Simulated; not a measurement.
## KZnF3 (Pm-3m): H_F, q = −1

Aim: the structure, spin and electronic states of H_F in KZnF3 (Pm-3m) with charge −1. The model is a cell of 40 host atoms with 1 F taken out and 1 H put in.

Method: plane-wave PAW DFT, PBE; relaxation and single points of a defect supercell at fixed charge in a uniform background.

Most raw output is cut from this account.

## 1. Starting point

The cell holds 40 atoms: 8 K, 8 Zn, 23 F and 1 H. Its edges and angles: a = 8.255 Å, b = 8.255 Å, c = 8.255 Å, α = 90.0°, β = 90.0°, γ = 90.0°. It derives from KZnF3 (space group Pm-3m). Nearest the centre at fractional (0.250, 0.500, 0.250): H14 at 0.00 Å, Zn2 at 2.06 Å, Zn12 at 2.06 Å, K31 at 2.92 Å, F23 at 2.92 Å, F33 at 2.92 Å, K16 at 2.92 Å, F15 at 2.92 Å. The cell carries charge −1.

Coordinates:

```xyz
40
Lattice="8.2551 0.0000 0.0000 0.0000 8.2551 0.0000 0.0000 0.0000 8.2551" Properties=species:S:1:pos:R:3 pbc="T T T"
K     0.0000    0.0000    0.0000
Zn    2.0638    2.0638    2.0638
F     0.0000    2.0638    2.0638
F     2.0638    0.0000    2.0638
F     2.0638    2.0638    0.0000
K     0.0000    0.0000    4.1275
Zn    2.0638    2.0638    6.1913
F     0.0000    2.0638    6.1913
F     2.0638    0.0000    6.1913
F     2.0638    2.0638    4.1275
K     0.0000    4.1275    0.0000
Zn    2.0638    6.1913    2.0638
F     0.0000    6.1913    2.0638
H     2.0638    4.1275    2.0638
F     2.0638    6.1913    0.0000
K     0.0000    4.1275    4.1275
Zn    2.0638    6.1913    6.1913
F     0.0000    6.1913    6.1913
F     2.0638    4.1275    6.1913
F     2.0638    6.1913    4.1275
K     4.1275    0.0000    0.0000
Zn    6.1913    2.0638    2.0638
F     4.1275    2.0638    2.0638
F     6.1913    0.0000    2.0638
F     6.1913    2.0638    0.0000
K     4.1275    0.0000    4.1275
Zn    6.1913    2.0638    6.1913
F     4.1275    2.0638    6.1913
F     6.1913    0.0000    6.1913
F     6.1913    2.0638    4.1275
K     4.1275    4.1275    0.0000
Zn    6.1913    6.1913    2.0638
F     4.1275    6.1913    2.0638
F     6.1913    4.1275    2.0638
F     6.1913    6.1913    0.0000
K     4.1275    4.1275    4.1275
Zn    6.1913    6.1913    6.1913
F     4.1275    6.1913    6.1913
F     6.1913    4.1275    6.1913
F     6.1913    6.1913    4.1275
```

The host's dielectric constants go in as inputs: 2.38 for the electrons alone, 10.61 with the ions, computed on the host (DFPT, PBE).

The cell's shortest repeat is 8.3 Å.

The run is spin-polarised, with the moment locked to 1 μB.

## 2. Relaxing the atoms, PBE

Each atom starts 0.03 Å or so off its site in a random direction: a symmetric start keeps its symmetry, and would miss off-centre moves and Jahn–Teller distortions. Forces are taken at one point at (¼, ¼, ¼). The cell holds 1 electron more than the neutral one, with a uniform background that keeps it neutral on the whole. The electron count is odd, so at least one spin is unpaired; this run locks the moment at 1 μB.

Contents of qm1_M1.relax/input.yaml:

```yaml
crystal:
  lattice:
    - [4.12753451, 0.0, 0.0]
    - [0.0, 4.12753451, 0.0]
    - [0.0, 0.0, 4.12753451]
  atoms:
    - { symbol: K, position: [0.0, 0.0, 0.0] }
    - { symbol: Zn, position: [0.5, 0.5, 0.5] }
    - { symbol: F, position: [0.0, 0.5, 0.5] }
    - { symbol: F, position: [0.5, 0.0, 0.5] }
    - { symbol: F, position: [0.5, 0.5, 0.0] }
  supercell: [2, 2, 2]
  defects: [{ substitution: { at: 13, symbol: H } }]
total_charge: -1
basis:
  ecutwfc: 420
  xc_grid: 2
hamiltonian:
  xc: pbe
kpoints:
  mp_grid: { grid: [1, 1, 1], shift: [0.25, 0.25, 0.25] }
magnetization:
  spin_polarized: true
  initial_magnetization: 1
  spin_locking: { lock_magnetization: hard }
scf:
  occupations: { method: fixed }
  max_iter: 80
output:
  forces: true
  charged_corrections: { epsilon: 2.38, static_epsilon: 10.61 }
relax:
  f_tol: 0.02
  max_steps: 80
  random_displacement: { amplitude: 0.03, seed: 600 }
checkpoint:
  write: "../qm1_M1.relax.run"
  compress: false
  write_wavefunctions: true
  write_every: 100000
```

The run is started by

```bash
dft run input.yaml --threads 2 --pin off --max-ram 3768MiB --backend cpu --events-out ev --progress --plain --runs-dir out
```

It took 3.5 min on 2 threads of Arm Neoverse V2, shared host; peak memory 1.5 GiB.

Step by step:

```csv
step,energy less that of the first step (eV),largest force component (eV/Å)
1,0.0000,0.7561
2,-0.0545,0.5945
3,-0.2004,0.0443
4,-0.2033,0.0346
5,-0.2038,0.0097
6,-0.2038,0.0065
7,-0.2039,0.0073
8,-0.2039,0.0089
9,-0.2041,0.0119
10,-0.2038,0.0526
11,-0.2046,0.0176
12,-0.2050,0.0318
13,-0.2067,0.0167
14,-0.2067,0.0167
```

Relaxation step 10 was tried and not accepted.

The atoms that moved most (Å, from the sites as typed, ahead of the random displacement, the mean shift of all atoms taken out):

```csv
atom,dx,dy,dz,length
Zn2,-0.011,0.303,-0.010,0.303
Zn12,0.009,-0.156,0.011,0.157
F4,0.003,-0.123,-0.003,0.123
K26,-0.066,0.008,-0.068,0.095
K21,-0.063,0.002,0.069,0.094
K6,0.071,0.003,-0.059,0.092
K1,0.063,0.000,0.066,0.091
K16,-0.052,0.007,0.054,0.075
```

The relaxed structure:

```xyz
40
Lattice="8.2551 0.0000 0.0000 0.0000 8.2551 0.0000 0.0000 0.0000 8.2551" Properties=species:S:1:pos:R:3 pbc="T T T"
K     0.0635    0.0017    0.0688
Zn    2.0532    2.3679    2.0563
F    -0.0168    2.0885    2.0959
F     2.0674   -0.1219    2.0631
F     2.0492    2.0911   -0.0147
K     0.0713    0.0048    4.0710
Zn    2.0638    2.0631    6.1894
F    -0.0073    2.0448    6.1560
F     2.0917   -0.0045    6.1874
F     2.0926    2.0912    4.1347
K    -0.0502    4.1384   -0.0501
Zn    2.0732    6.0365    2.0777
F    -0.0259    6.1459    2.0726
H     2.0705    4.1928    2.0751
F     2.0530    6.1425   -0.0235
K    -0.0511    4.1356    4.1844
Zn    2.0655    6.1864    6.1987
F    -0.0061    6.2100    6.1949
F     2.0277    4.1251    6.1935
F     2.0675    6.1408    4.1683
K     4.0645    0.0036    0.0715
Zn    6.1883    2.0635    2.0662
F     4.1335    2.0962    2.0481
F     6.1806   -0.0034    2.0895
F     6.2073    2.0547   -0.0061
K     4.0618    0.0098    4.0620
Zn    6.1885    2.0412    6.1922
F     4.1312    2.1066    6.2044
F     6.1589   -0.0005    6.1718
F     6.1585    2.1021    4.1344
K     4.1841    4.1357   -0.0453
Zn    6.1965    6.1875    2.0671
F     4.1666    6.1369    2.0527
F     6.1938    4.1257    2.0380
F     6.2127    6.2056   -0.0035
K     4.1772    4.1342    4.1796
Zn    6.1919    6.2198    6.1950
F     4.1373    6.1481    6.2128
F     6.2200    4.1310    6.2174
F     6.1939    6.1557    4.1401
```

The largest force component ends at 0.0167 eV/Å, within the tolerance of 0.02 eV/Å. The energy fell by 0.21 eV, counted from the randomly displaced start.

Neighbours of H14 at the end:

```csv
atom,distance (Å)
Zn2,1.825
Zn12,1.844
F33,2.859
F20,2.859
F15,2.865
F13,2.865
F23,2.941
F10,2.943
F5,2.964
F3,2.964
K36,2.978
K16,2.992
K31,2.994
```

## 3. Levels and charges at this geometry

This run also reports how far each state near the gap is spread, and the spin density at the nuclei.

Contents of qm1_M1.point/input.yaml:

```yaml
crystal:
  checkpoint: "../qm1_M1.relax.run"
  host: checkpoint
total_charge: -1
basis:
  ecutwfc: 420
  xc_grid: 2
hamiltonian:
  xc: pbe
kpoints:
  mp_grid: { grid: [1, 1, 1], shift: [0.25, 0.25, 0.25] }
magnetization:
  spin_polarized: true
  initial_magnetization: 1
  spin_locking: { lock_magnetization: hard }
scf:
  occupations: { method: fixed }
  max_iter: 80
output:
  forces: true
  eigenvalues: true
  charged_corrections:
    epsilon: 2.38
    static_epsilon: 10.61
    defect_position: [0.25, 0.5, 0.25]
  eigenstates: { localisation: true }
  populations: true
  efg: {}
  band_densities: [{ bands: [v1, v1] }, { bands: [c1, c1] }]
  write_density: true
  write_potential: true
  volumetric_format: npy
checkpoint:
  read: "../qm1_M1.relax.run"
  write: "../qm1_M1.point.run"
  compress: false
  write_wavefunctions: false
  write_every: 100000
```

Wall time 24 s (2 threads); peak memory 1.4 GiB; 47 s of CPU time.

States next to the filling edge at the first k-point, on the run's own zero (eigenstates.tsv). The participation number counts the atoms that a state is spread over, of 40; bands count from 0.

```csv
spin,band,energy (eV),occupation,participation,largest share on,share
down,159,2.675,1.00,17.9,F4,0.14
down,160,3.022,1.00,13.7,Zn7,0.11
down,161,3.054,1.00,13.0,Zn37,0.13
down,162,3.064,1.00,14.3,Zn37,0.13
down,163,3.086,1.00,17.9,Zn17,0.09
down,164,3.663,1.00,6.3,H14,0.34
down,165,7.960,0.00,27.4,Zn2,0.09
down,166,8.651,0.00,19.7,Zn2,0.13
down,167,9.406,0.00,22.6,Zn22,0.09
down,168,9.817,0.00,24.6,Zn27,0.10
down,169,10.119,0.00,25.0,Zn37,0.10
up,160,3.005,1.00,13.9,Zn7,0.11
up,161,3.043,1.00,12.9,Zn37,0.13
up,162,3.053,1.00,14.1,Zn37,0.13
up,163,3.071,1.00,18.3,Zn17,0.09
up,164,3.612,1.00,6.7,H14,0.33
up,165,7.844,1.00,25.1,Zn2,0.11
up,166,8.545,0.00,21.0,Zn2,0.12
up,167,9.336,0.00,22.5,Zn22,0.09
up,168,9.739,0.00,24.9,Zn27,0.10
up,169,10.044,0.00,25.0,Zn37,0.10
up,170,10.457,0.00,23.4,Zn17,0.08
```

Under PBE at one point at (¼, ¼, ¼), the highest filled state is spin up, spread over 25 of 40 atoms, and the lowest empty one, 0.12 eV above it, is spin down, spread over 27 of 40 atoms.

Löwdin populations of the atoms near the centre, and their excess over far atoms of the same element, which can also hold differences between inequivalent host sites (the log counts sites from 0):

```csv
atom,distance from the centre (Å),electrons,excess
H14,0.07,1.552,-
Zn2,1.76,10.658,0.162
Zn12,1.91,10.596,0.100
F23,2.90,7.734,0.002
F15,2.90,7.736,0.003
F10,2.90,7.734,0.002
F13,2.91,7.736,0.003
F33,2.91,7.733,0.000
```

The atoms' spheres hold 0.35 of the 1 μB, none over 0.03 μB.

Contact couplings A = (2/3) μ0 ge μB gN μN ρs / (2S h), for each element's most abundant magnetic isotope:

```csv
atom,isotope,distance from the centre (Å),contact spin density (e/Å³),A (MHz)
F3,19F,2.91,1.09,679.7
F5,19F,2.91,1.09,678.9
F20,19F,2.91,0.818,510.1
F33,19F,2.91,0.816,508.8
Zn2,67Zn,1.76,12.0,500.4
F24,19F,5.83,0.706,440.2
F9,19F,5.83,0.704,439.0
F4,19F,4.01,0.639,398.6
F25,19F,5.05,0.599,373.4
F8,19F,5.04,0.599,373.4
```

Spin density in the bc plane at fractional x = 0.250, through the centre, with atoms of Zn and F and H within 0.45 Å of it.

Values in units of 1e-2 e/Å³, 12 rows by 16 columns, each cell a mean:
```
 0.1  0.1  0.1 -0.2 -0.3  0.1  0.1  0.1  0.0  0.0  0.0  0.8  1.6  0.1  0.0  0.1
 0.0  0.2  0.7  1.0  0.9  0.6  0.2  0.0  0.0  0.0  0.1  0.2  0.3  0.3  0.2  0.0
 0.8  0.1  0.9  0.0 -0.7  0.7  0.2  1.1  1.3  0.3  0.3 -0.1 -0.5  0.7  0.3  0.0
 0.5  0.1  0.7  0.4 -0.1  0.5  0.1  0.7  0.5  0.2  0.5  0.4  0.2  0.9  0.3  0.0
 0.0  0.1  0.3  0.4  0.4  0.2  0.1  0.0  0.0  0.1  0.2  0.4  0.4  0.5  0.2  0.1
 0.1  0.1  0.0  1.1  1.8  0.0  0.0  0.0  0.0  0.0  0.0  0.4  0.3  0.0  0.1  0.1
 0.1  0.1  0.0  1.1  2.3  0.1  0.0  0.0  0.0  0.2  0.1  0.3  0.4  0.1  0.1  0.1
 0.0  0.2  0.5  0.8  0.9  1.0  0.6  0.1  0.2  0.8  1.4  1.3  1.0  0.6  0.2  0.0
 0.2  0.2  1.3  1.6 -1.5  0.0  1.4  0.6  1.1  1.8  1.9 -0.8 -0.3  0.9  0.1  0.4
 0.2  0.2  1.3  2.0  0.0  1.1  1.8  0.7  0.6  1.2  1.5  0.2  0.3  0.7  0.1  0.1
 0.0  0.2  0.4  0.7  0.9  1.1  0.8  0.3  0.0  0.2  0.4  0.4  0.3  0.2  0.1  0.0
 0.1  0.1  0.0  0.7  1.7  0.1  0.1  0.1  0.0  0.0  0.0  1.3  2.3  0.1  0.0  0.1
```
Columns run along b (8.3 Å), rows up along c (8.3 Å). Atoms in or near the plane, at fractional coordinates: Zn at (0.29, 0.25), F at (0.99, 0.25), F at (0.25, 0.00), Zn at (0.25, 0.75), F at (0.00, 0.75), F at (0.25, 0.50), Zn at (0.73, 0.25), H at (0.51, 0.25), F at (0.74, 0.00), Zn at (0.75, 0.75), F at (0.50, 0.75), F at (0.74, 0.50).

Electrostatic potential energy in the bc plane at fractional x = 0.250, through the centre, with atoms of Zn and F and H within 0.45 Å of it. With pseudopotentials it is smooth inside the atoms' cores, unlike the true potential.

Values in eV, 12 rows by 16 columns, each cell a mean:
```
  9  10   9 -14 -23   1  10  10   9  10   7 -18 -22   4  10   9
  7   9   6  -2  -5   4   8   8   7   9   6  -3  -5   3   8   8
-32  -4  -6 -30 -34 -16   2 -24 -32  -4  -6 -30 -34 -16   2 -24
-21   1  -2 -24 -28 -11   4 -14 -21   1  -2 -24 -28 -11   4 -14
 10   9   8   2  -1   6   9  10  10  10   8   1  -1   7   9  10
  9  10   8 -23 -33  -3  10   9   9  10   6 -28 -32   1  10   9
  9  10   9 -12 -22   1   9   9   9  10   8 -15 -18   5  10  10
  9  10   9   3  -5  -2   6   9   9   8   4  -5  -4   6   9   8
-27   4   5 -17 -34 -29  -5  -1 -17   3 -14 -33 -31  -8   0 -30
-16   7   6 -13 -29 -24  -2   3  -4   5  -9 -27 -25  -4   4 -18
 10  10   9   5   0   4   8   9   9   9   7   2   2   8  10  10
  9  10   8 -22 -32  -3   9   9   9  10   6 -26 -29   2  10   9
```
Columns run along b (8.3 Å; values clipped at the 3rd and 97th percentile), rows up along c (8.3 Å). Atoms in or near the plane, at fractional coordinates: Zn at (0.29, 0.25), F at (0.99, 0.25), F at (0.25, 0.00), Zn at (0.25, 0.75), F at (0.00, 0.75), F at (0.25, 0.50), Zn at (0.73, 0.25), H at (0.51, 0.25), F at (0.74, 0.00), Zn at (0.75, 0.75), F at (0.50, 0.75), F at (0.74, 0.50).

Valence density in the bc plane at fractional x = 0.250, through the centre, with atoms of Zn and F and H within 0.45 Å of it. It is the smooth field of the valence electrons, not physical close to the nuclei.

Ten steps, logarithmic in the rise over the least value, from '0' (0 e/Å³) to '9' (34 e/Å³), each cell a mean:
```
00013664100000036752000
00002332100000013431000
00001111000000001210000
32101331012321012321012
64213774124653125752135
75225995225774137973146
64213674124653125752135
32101331012321012321012
00001111000000001210000
00002342100000013431000
00014664100000036752000
00014775200000136752000
00012553100000024531000
00001221000000011210000
11000121100000012210011
42101354211111125531134
74101598411321148952247
64101598411221148852247
42101354211111124421124
10000121100000011110011
00001221000000012210000
00013553100000024541000
00014775200000136762000
```
Columns run along b (8.3 Å), rows up along c (8.3 Å). Atoms in or near the plane, at fractional coordinates: Zn at (0.29, 0.25), F at (0.99, 0.25), F at (0.25, 0.00), Zn at (0.25, 0.75), F at (0.00, 0.75), F at (0.25, 0.50), Zn at (0.73, 0.25), H at (0.51, 0.25), F at (0.74, 0.00), Zn at (0.75, 0.75), F at (0.50, 0.75), F at (0.74, 0.50).

## 4. A variation

The first relaxation is repeated from another random start, with a change in its input.

Contents of qm1_M1.try0/input.yaml:

```yaml
crystal:
  lattice:
    - [8.25506903, 0.0, 0.0]
    - [0.0, 8.25506903, 0.0]
    - [0.0, 0.0, 8.25506903]
  atoms:
    - { symbol: K, position: [0.0, 0.0, 0.0] }
    - { symbol: Zn, position: [0.25, 0.25, 0.25] }
[... 8 atom lines left out ...]
    - { symbol: K, position: [0.0, 0.5, 0.0] }
    - { symbol: Zn, position: [0.25, 0.75, 0.25] }
    - { symbol: F, position: [0.0, 0.75, 0.25] }
    - { symbol: H, position: [0.25, 0.5, 0.25] }
    - { symbol: F, position: [0.25, 0.75, 0.0] }
    - { symbol: K, position: [0.0, 0.5, 0.5] }
[... 3 atom lines left out ...]
    - { symbol: F, position: [0.25, 0.75, 0.5] }
[... 2 atom lines left out ...]
    - { symbol: F, position: [0.5, 0.25, 0.25] }
[... 7 atom lines left out ...]
    - { symbol: K, position: [0.5, 0.5, 0.0] }
[... 1 atom line left out ...]
    - { symbol: F, position: [0.5, 0.75, 0.25] }
[... 2 atom lines left out ...]
    - { symbol: K, position: [0.5, 0.5, 0.5] }
[... 3 atom lines left out ...]
    - { symbol: F, position: [0.75, 0.75, 0.5] }
  host:
    repeats: [2, 2, 2]
    atoms:
      - { symbol: K, position: [0.0, 0.0, 0.0] }
      - { symbol: Zn, position: [0.5, 0.5, 0.5] }
      - { symbol: F, position: [0.0, 0.5, 0.5] }
      - { symbol: F, position: [0.5, 0.0, 0.5] }
      - { symbol: F, position: [0.5, 0.5, 0.0] }
total_charge: -1
basis:
  ecutwfc: 420
  xc_grid: 2
hamiltonian:
  xc: pbe
kpoints:
  mp_grid: { grid: [1, 1, 1], shift: [0.25, 0.25, 0.25] }
magnetization:
  spin_polarized: true
  initial_magnetization: 1
  spin_locking: { lock_magnetization: hard }
scf:
  occupations: { method: fixed }
  max_iter: 80
output:
  forces: true
  charged_corrections:
    epsilon: 2.38
    static_epsilon: 10.61
    defect_position: [0.25, 0.5, 0.25]
relax:
  f_tol: 0.02
  max_steps: 40
  random_displacement: { amplitude: 0.03, seed: 700 }
  constraints:
    - { sites: [0, 5, 6, 7, 8, 16, 17, 20, 21, 23, 24, 25, 26, 27, 28, 29, 31, 34, 36, 37, 38, 39], fix: xyz }
```

Wall time 77 s (2 threads); peak memory 1.4 GiB.

The run converged with other settings, drawn as a test and not checked for convergence; the results below rest on the first set.

What was changed: neighbours alone relax (within 4.5 A).

Its energy stands 0.035 eV above that of the sound run.

From the caveats of place-levels on the PBE run of this state at one point at (¼, ¼, ¼), each cut to its opening words:

- charge −1 (1 μB): how wide its charge is, is not read beside other atoms or cores, and a band state would take no correction
- charge −1 (1 μB): a band-filling correction moves a carrier to the host's band edge, which changes its energy by -0.929 eV
- charge −1 (1 μB): its displacements don't fall off away from the defect: farther atoms stand 0.026 Å off the host's places
- charge −1 (1 μB): flagged: stability check not made

## 5. What came out

| Item | Value |
| --- | --- |
| charge | −1 |
| total moment | 1.00 μB, locked in the input |
| energy gained in the first finished relaxation of this state as set up | 0.21 eV, from the randomly displaced start |
| largest displacement from the ideal sites | 0.30 Å |
| neighbours of H14 | Zn 1.83, Zn 1.84, F 2.86, F 2.86, F 2.86, F 2.87 Å |
| move of H14 off its site | 0.06 Å |
| highest filled state at the first k-point | spin up, spread over 25 of 40 atoms |
| lowest empty state at the first k-point | 0.12 eV above it, spin down, spread over 27 of 40 atoms |

**Reading.** At charge −1 the cell relaxes by 0.21 eV from its start (a figure that depends in part on that start) in its first finished relaxation; after the last one (PBE) atoms stand up to 0.30 Å from the ideal sites; at the first k-point the highest filled state is spread over 25 of 40 atoms and the lowest empty one lies 0.12 eV above it. place-levels (PBE) holds charge −1 at 1 μB, and puts (0/−1) at 3.75 eV (with band filling) above the valence top, with a gap of 3.71 eV. The energy fell by 0.207 eV from the randomly displaced start; against the sites as typed, Zn2 ends farthest off, by 0.30 Å, once the mean shift is taken out. Under PBE at one point at (¼, ¼, ¼), the place-levels run that reads this state adds a band-filling term of -0.93 eV, which it does where it finds carriers beyond a band edge of the host. Under PBE the spin or a carrier reads as spread out; as far as it is, those hyperfine couplings shrink as the cell grows and aren't those of a centre alone. Keep in mind: one k-point off the zone centre stands for the whole zone; the images are only 8.3 Å apart; PBE makes the gap too small and tends to spread out bound carriers.

[Logs are printed without paths, hosts, clocks, repeated set-up lines and the standing remarks that a program may print on its own settings, such as how far it seeks lower states.]

[Hosts, paths, dates, database ids (printed as entryN), source tags and the programs' standing remarks are cut or masked in the printed files.]

[A defect's name tells the site on which it was built; relaxed atoms can leave that site.]

[For some hosts the program warned that the k-mesh of the response run may be too coarse for force constants and the static dielectric constant; such warnings are not shown here.]
